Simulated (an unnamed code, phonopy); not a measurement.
```xyz
2
Lattice="0.000 2.107 2.107 2.107 0.000 2.107 2.107 2.107 0.000" Properties=species:S:1:pos:R:3 pbc="T T T" subject="MgO (Periclase, Fm-3m): phonons against volume" method="DFT PBEsol, scalar-relativistic, plane waves, PAW" program="unnamed code and phonopy 4.10.0" settings_of_one_run="cutoff 420 eV, 12×12×12 k-mesh, fixed occupations, search for lower states off, 4×4×4 q-mesh, PAW set soft 2" cost="14 runs, 6.3 min in all on 4 threads of Arm Neoverse V2, shared host (the runs of this entry)" notes="The database entry behind the starting cell differs from later determinations by our own check (about 0.1 % long)." volume_expansion_coefficient_at_300_k="35.91 1e-6/K" isothermal_bulk_modulus_at_300_k="147.7 GPa" c_p_at_300_k="19.27 J/mol-atom/K" grueneisen_parameter_at_300_k="1.604" mean_mode_grueneisen_parameter_at_300_k="1.56"
Mg    0.000    0.000    0.000
O     2.107    2.107    2.107
```

[Logs are printed without paths, hosts, clocks, repeated set-up lines and the standing remarks that a program may print on its own settings, such as how far it seeks lower states.]

[Hosts, paths, dates, database ids (printed as entryN), source tags and the programs' standing remarks are cut or masked in the printed files.]

[A step with changed settings may run another functional than the one named; its input shows which.]
